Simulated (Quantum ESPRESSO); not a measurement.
## Band extrema and thermoelectric coefficients of Ca2Ge

Aim: where do the bands of Ca2Ge have their extrema, how heavy are electrons and holes, and what Seebeck coefficient follows?

Main program and level: Quantum ESPRESSO 7.5; DFT LDA, scalar-relativistic, plane waves, PseudoDojo norm-conserving pseudopotentials.

### 1. The structure

The structure is cubic, space group Fm-3m (No. 225). Conventional cell: a = 7.187 Å, b = 7.187 Å, c = 7.187 Å, α = 90.00°, β = 90.00°, γ = 90.00°. Ca has 4 Ge at 3.11 Å nearest. Nearest to Ge lie 8 Ca at 3.11 Å. Farther neighbours are not listed.

### 2. A first look on a coarse mesh

A coarse mesh with broad smearing shows cheaply whether there is a gap and how far the cell is from rest. The later settings follow from it.

Contents of probe.in:

```
&control
   calculation = 'scf'
   prefix = 'x'
   outdir = './tmp'
   pseudo_dir = './pseudo'
   tprnfor = .true.
   tstress = .true.
   verbosity = 'high'
/
&system
   ibrav = 0
   nat = 3
   ntyp = 2
   ecutwfc = 78.0
   occupations = 'smearing'
   smearing = 'gaussian'
   degauss = 0.01
/
&electrons
   conv_thr = 1.0d-07
   mixing_beta = 0.7
   electron_maxstep = 100
/
ATOMIC_SPECIES
 Ca     40.0780  Ca.upf
 Ge     72.6300  Ge.upf
CELL_PARAMETERS angstrom
     0.000000000    3.593705000    3.593705000
     3.593705000    0.000000000    3.593705000
     3.593705000    3.593705000    0.000000000
ATOMIC_POSITIONS crystal
 Ca     0.750000000   0.750000000   0.750000000
 Ca     0.250000000   0.250000000   0.250000000
 Ge     0.000000000   0.000000000   0.000000000
K_POINTS automatic
 4 4 4 0 0 0
```

Started as:

```console
OMP_NUM_THREADS=1 mpirun -n 4 pw.x -nk 4 -in probe.in > probe.out
```

Log:

```text
Program PWSCF v.7.5

     This program is part of the open-source Quantum ESPRESSO suite
     for quantum simulation of materials; please cite
         "P. Giannozzi et al., J. Phys.:Condens. Matter 21 395502 (2009);
         "P. Giannozzi et al., J. Phys.:Condens. Matter 29 465901 (2017);
         "P. Giannozzi et al., J. Chem. Phys. 152 154105 (2020);
     in publications or presentations arising from this work. More details at

     Message from routine setup:
     using ibrav=0 with symmetry is DISCOURAGED, use correct ibrav instead

     G-vector sticks info
     --------------------
     sticks:   dense  smooth     PW     G-vecs:    dense   smooth      PW
     Sum        1969    1969    559                58119    58119    8657

     Using Slab Decomposition

     bravais-lattice index     =            0
     lattice parameter (alat)  =       9.6041  a.u.
     unit-cell volume          =     626.4031 (a.u.)^3
     number of atoms/cell      =            3
     number of atomic types    =            2
     number of electrons       =        34.00
     number of Kohn-Sham states=           21
     kinetic-energy cutoff     =      78.0000  Ry
     charge density cutoff     =     312.0000  Ry
     scf convergence threshold =      1.0E-07
     mixing beta               =       0.7000
     number of iterations used =            8  plain     mixing
     Exchange-correlation= SLA  PW   NOGX NOGC
                           (   1   4   0   0   0   0   0)

     celldm(1)=   9.604091  celldm(2)=   0.000000  celldm(3)=   0.000000
     celldm(4)=   0.000000  celldm(5)=   0.000000  celldm(6)=   0.000000

     crystal axes: (cart. coord. in units of alat)
               a(1) = (   0.000000   0.707107   0.707107 )
               a(2) = (   0.707107   0.000000   0.707107 )
               a(3) = (   0.707107   0.707107   0.000000 )

     reciprocal axes: (cart. coord. in units 2 pi/alat)
               b(1) = ( -0.707107  0.707107  0.707107 )
               b(2) = (  0.707107 -0.707107  0.707107 )
               b(3) = (  0.707107  0.707107 -0.707107 )

     PseudoPot. # 1 for Ca read from file:
     ./pseudo/Ca.upf
     Pseudo is Norm-conserving + core correction, Zval = 10.0
     Using radial grid of 1724 points,  6 beta functions with:
                l(1) =   0
                l(2) =   0
                l(3) =   1
                l(4) =   1
                l(5) =   2
                l(6) =   2

     PseudoPot. # 2 for Ge read from file:
     ./pseudo/Ge.upf
     Pseudo is Norm-conserving + core correction, Zval = 14.0
     Using radial grid of 1524 points,  6 beta functions with:
                l(1) =   0
                l(2) =   0
                l(3) =   1
                l(4) =   1
                l(5) =   2
                l(6) =   2

     atomic species   valence    mass     pseudopotential
     Ca               10.00    40.07800     Ca( 1.00)
     Ge               14.00    72.63000     Ge( 1.00)

     48 Sym. Ops., with inversion, found

                                    s                        frac. trans.

      isym =  1     identity

 cryst.   s( 1) = (     1          0          0      )
                  (     0          1          0      )
                  (     0          0          1      )

 cart.    s( 1) = (  1.0000000 -0.0000000  0.0000000 )
                  ( -0.0000000  1.0000000  0.0000000 )
                  ( -0.0000000  0.0000000  1.0000000 )

      isym =  2     180 deg rotation - cart. axis [0,0,1]

 cryst.   s( 2) = (     0          1         -1      )
                  (     1          0         -1      )
                  (     0          0         -1      )

 cart.    s( 2) = ( -1.0000000  0.0000000  0.0000000 )
                  (  0.0000000 -1.0000000  0.0000000 )
                  (  0.0000000 -0.0000000  1.0000000 )

      isym =  3     180 deg rotation - cart. axis [0,1,0]

 cryst.   s( 3) = (     0         -1          1      )
                  (     0         -1          0      )
                  (     1         -1          0      )

 cart.    s( 3) = ( -1.0000000 -0.0000000 -0.0000000 )
                  (  0.0000000  1.0000000 -0.0000000 )
                  (  0.0000000  0.0000000 -1.0000000 )

      isym =  4     180 deg rotation - cart. axis [1,0,0]

 cryst.   s( 4) = (    -1          0          0      )
                  (    -1          0          1      )
                  (    -1          1          0      )

 cart.    s( 4) = (  1.0000000  0.0000000 -0.0000000 )
                  ( -0.0000000 -1.0000000 -0.0000000 )
                  ( -0.0000000 -0.0000000 -1.0000000 )

      isym =  5     180 deg rotation - cart. axis [1,1,0]

 cryst.   s( 5) = (    -1          0          1      )
[...]
cart.    s( 5) = ( -0.0000000  1.0000000 -0.0000000 )
[...]
isym =  6     180 deg rotation - cart. axis [1,-1,0]

 cryst.   s( 6) = (     0         -1          0      )
[...]
cart.    s( 6) = (  0.0000000 -1.0000000 -0.0000000 )
[...]
isym =  7      90 deg rotation - cart. axis [0,0,-1]

 cryst.   s( 7) = (     0          1          0      )
[...]
cart.    s( 7) = (  0.0000000  1.0000000  0.0000000 )
[...]
isym =  8      90 deg rotation - cart. axis [0,0,1]

 cryst.   s( 8) = (     1          0         -1      )
[...]
cart.    s( 8) = ( -0.0000000 -1.0000000  0.0000000 )
[...]
isym =  9     180 deg rotation - cart. axis [1,0,1]

 cryst.   s( 9) = (    -1          1          0      )
[...]
cart.    s( 9) = (  0.0000000  0.0000000  1.0000000 )
[...]
isym = 10     180 deg rotation - cart. axis [-1,0,1]

 cryst.   s(10) = (     0          0         -1      )
[...]
cart.    s(10) = ( -0.0000000  0.0000000 -1.0000000 )
[...]
isym = 11      90 deg rotation - cart. axis [0,1,0]

 cryst.   s(11) = (     0          0          1      )
[...]
cart.    s(11) = ( -0.0000000 -0.0000000  1.0000000 )
[...]
isym = 12      90 deg rotation - cart. axis [0,-1,0]

 cryst.   s(12) = (     1         -1          0      )
[...]
cart.    s(12) = (  0.0000000 -0.0000000 -1.0000000 )
[...]
isym = 13     180 deg rotation - cart. axis [0,1,1]

 cryst.   s(13) = (     1          0          0      )
[...]
cart.    s(13) = ( -1.0000000  0.0000000 -0.0000000 )
[...]
-15.7553 -15.7553 -15.6708 -15.6663 -15.6663  -1.2031   4.4395   5.6145
     5.6145   7.8479   7.8479   8.5370   9.5811

     occupation numbers
     1.0000   1.0000   1.0000   1.0000   1.0000   1.0000   1.0000   1.0000
     1.0000   1.0000   1.0000   1.0000   1.0000   1.0000   1.0000   1.0000
     1.0000   0.0000   0.0000   0.0000   0.0000

          k =-0.3536-0.3536 0.3536 (  7270 PWs)   bands (ev):

   -34.4602 -34.4601 -16.8059 -16.8059 -16.7979 -16.7849 -16.7849 -15.7307
   -15.7237 -15.7193 -15.7193 -15.7066 -15.7066  -0.9120   3.8982   5.7793
     5.7793   8.2425   8.2427   8.3567   8.7571

     occupation numbers
     1.0000   1.0000   1.0000   1.0000   1.0000   1.0000   1.0000   1.0000
     1.0000   1.0000   1.0000   1.0000   1.0000   1.0000   1.0000   0.9999
     0.9999   0.0000   0.0000   0.0000   0.0000

          k = 0.3536 0.0000 0.0000 (  7331 PWs)   bands (ev):

   -34.4750 -34.4455 -16.8062 -16.8062 -16.8031 -16.7854 -16.7845 -15.7907
   -15.7907 -15.7435 -15.6930 -15.6343 -15.6343  -1.1203   4.3000   5.6570
     5.6570   7.3342   7.9503   8.6857   9.3188

     occupation numbers
     1.0000   1.0000   1.0000   1.0000   1.0000   1.0000   1.0000   1.0000
     1.0000   1.0000   1.0000   1.0000   1.0000   1.0000   1.0000   1.0000
     1.0000   0.0000   0.0000   0.0000   0.0000

          k =-0.1768-0.5303 0.5303 (  7277 PWs)   bands (ev):

[...]
5.8098   7.0926   8.3299   8.3371   9.4662

     occupation numbers
[...]
0.9997   0.0000   0.0000   0.0000   0.0000

          k = 0.0000-0.3536 0.3536 (  7279 PWs)   bands (ev):

[...]
5.7656   7.5444   8.2341   8.7709   9.0695

     occupation numbers
[...]
1.0000   0.0000   0.0000   0.0000   0.0000

          k =-0.7071 0.0000 0.0000 (  7216 PWs)   bands (ev):

   -34.4674 -34.4526 -16.8027 -16.8027 -16.7975 -16.7862 -16.7844 -15.8385
   -15.8099 -15.8099 -15.6228 -15.6228 -15.6128  -0.7458   3.8596   5.8514
     5.8514   6.3910   7.4913   8.2977   9.6581

     occupation numbers
     1.0000   1.0000   1.0000   1.0000   1.0000   1.0000   1.0000   1.0000
     1.0000   1.0000   1.0000   1.0000   1.0000   1.0000   1.0000   0.9988
     0.9988   0.0050   0.0000   0.0000   0.0000

          k =-0.7071 0.3536 0.0000 (  7256 PWs)   bands (ev):

   -34.4600 -34.4600 -16.8026 -16.8003 -16.8003 -16.7857 -16.7848 -15.8281
   -15.8204 -15.7170 -15.7170 -15.6202 -15.6154  -0.7441   4.6120   4.6120
     5.5373   6.9722   8.3672   8.3672   9.2134

     occupation numbers
     1.0000   1.0000   1.0000   1.0000   1.0000   1.0000   1.0000   1.0000
     1.0000   1.0000   1.0000   1.0000   1.0000   1.0000   1.0000   1.0000
     1.0000   0.0000   0.0000   0.0000   0.0000

     the Fermi energy is     6.1429 ev

!    total energy              =    -333.30572493 Ry
     estimated scf accuracy    <       0.00000010 Ry
     smearing contrib. (-TS)   =      -0.00002121 Ry
     internal energy E=F+TS    =    -333.30570373 Ry

     The total energy is F=E-TS. E is the sum of the following terms:
     one-electron contribution =    -179.51861581 Ry
     hartree contribution      =     100.93971393 Ry
     xc contribution           =     -71.94128552 Ry
     ewald contribution        =    -182.78551633 Ry

     convergence has been achieved in   7 iterations

     Forces acting on atoms (cartesian axes, Ry/au):

     atom    1 type  1   force =     0.00000000    0.00000000   -0.00000000
     atom    2 type  1   force =     0.00000000    0.00000000    0.00000000
     atom    3 type  2   force =     0.00000000    0.00000000    0.00000000
     The non-local contrib.  to forces
     atom    1 type  1   force =     0.00000000   -0.00000000   -0.00000000
     atom    2 type  1   force =    -0.00000000    0.00000000    0.00000000
     atom    3 type  2   force =    -0.00000000   -0.00000000    0.00000000
     The ionic contribution  to forces
     atom    1 type  1   force =    -0.00000000    0.00000000    0.00000000
     atom    2 type  1   force =     0.00000000   -0.00000000    0.00000000
     atom    3 type  2   force =     0.00000000    0.00000000    0.00000000
     The local contribution  to forces
     atom    1 type  1   force =    -0.00000000   -0.00000000   -0.00000000
     atom    2 type  1   force =    -0.00000000   -0.00000000   -0.00000000
     atom    3 type  2   force =    -0.00000000   -0.00000000   -0.00000000
     The core correction contribution to forces
     atom    1 type  1   force =    -0.00000000   -0.00000000   -0.00000000
     atom    2 type  1   force =    -0.00000000    0.00000000   -0.00000000
     atom    3 type  2   force =     0.00000000    0.00000000    0.00000000
     The Hubbard contrib.    to forces
     atom    1 type  1   force =     0.00000000    0.00000000    0.00000000
     atom    2 type  1   force =     0.00000000    0.00000000    0.00000000
     atom    3 type  2   force =     0.00000000    0.00000000    0.00000000
     The SCF correction term to forces
     atom    1 type  1   force =     0.00000000    0.00000000   -0.00000000
     atom    2 type  1   force =    -0.00000000   -0.00000000   -0.00000000
     atom    3 type  2   force =    -0.00000000   -0.00000000   -0.00000000

     Total force =     0.000000     Total SCF correction =     0.000000

     Computing stress (Cartesian axis) and pressure

          total   stress  (Ry/bohr**3)                   (kbar)     P=      -27.04
  -0.00018378  -0.00000000  -0.00000000          -27.04       -0.00       -0.00
  -0.00000000  -0.00018378  -0.00000000           -0.00      -27.04       -0.00
  -0.00000000  -0.00000000  -0.00018378           -0.00       -0.00      -27.04

     kinetic stress (kbar)  29216.18     -0.00      0.00
                               -0.00  29216.18      0.00
                                0.00      0.00  29216.18

     local   stress (kbar)  -6234.09     -0.00     -0.00
                               -0.00  -6234.09     -0.00
                               -0.00     -0.00  -6234.09

     nonloc. stress (kbar) -12444.14      0.00      0.00
                               -0.00 -12444.14      0.00
                                0.00      0.00 -12444.14

     hartree stress (kbar)   7901.59      0.00      0.00
                                0.00   7901.59      0.00
                                0.00      0.00   7901.59

     exc-cor stress (kbar)   3605.36      0.00      0.00
                                0.00   3605.36      0.00
                                0.00      0.00   3605.36

     corecor stress (kbar)  -7763.42     -0.00     -0.00
                               -0.00  -7763.42     -0.00
                               -0.00     -0.00  -7763.42

     ewald   stress (kbar) -14308.51      0.00      0.00
                                0.00 -14308.51      0.00
                                0.00      0.00 -14308.51

     hubbard stress (kbar)      0.00      0.00      0.00
                                0.00      0.00      0.00
                                0.00      0.00      0.00

     DFT-D   stress (kbar)      0.00      0.00      0.00
[...]
XDM     stress (kbar)      0.00      0.00      0.00
[...]
dft-nl  stress (kbar)      0.00      0.00      0.00
                                0.00      0.00      0.00
                                0.00      0.00      0.00

     TS-vdW  stress (kbar)      0.00      0.00      0.00
                                0.00      0.00      0.00
                                0.00      0.00      0.00

     MDB     stress (kbar)      0.00      0.00      0.00
                                0.00      0.00      0.00
                                0.00      0.00      0.00

     3D-RISM stress (kbar)      0.00      0.00      0.00
                                0.00      0.00      0.00
                                0.00      0.00      0.00

     Writing all to output data dir ./tmp/x.save/ :
     XML data file, charge density, pseudopotentials, collected wavefunctions

   JOB DONE.
```

Run time: 5.9 s. Hardware: 4 MPI ranks of Arm Neoverse V2, shared host; peak memory 0.1 GiB.

A gap read on the k-mesh alone can miss the band edges.

This step gave:

```
free energy                  : -4534.8554 eV
energy per atom              : -1511.6184 eV
volume per atom              : 30.94 Å³
pressure                     : -2.704 GPa
gap on the ground-state mesh : 0.5396 eV
```

The cell starts stretched (-2.7 GPa), and the mesh shows a gap of 0.54 eV.

(Continued in part 2 of 5.)

[Launcher and loader lines and one remark on files are left out of these logs.]

[Logs are printed without paths, hosts, clocks, repeated set-up lines and the standing remarks that a program may print on its own settings, such as how far it seeks lower states.]

[Hosts, paths, dates, database ids (printed as entryN), source tags and the programs' standing remarks are cut or masked in the printed files.]
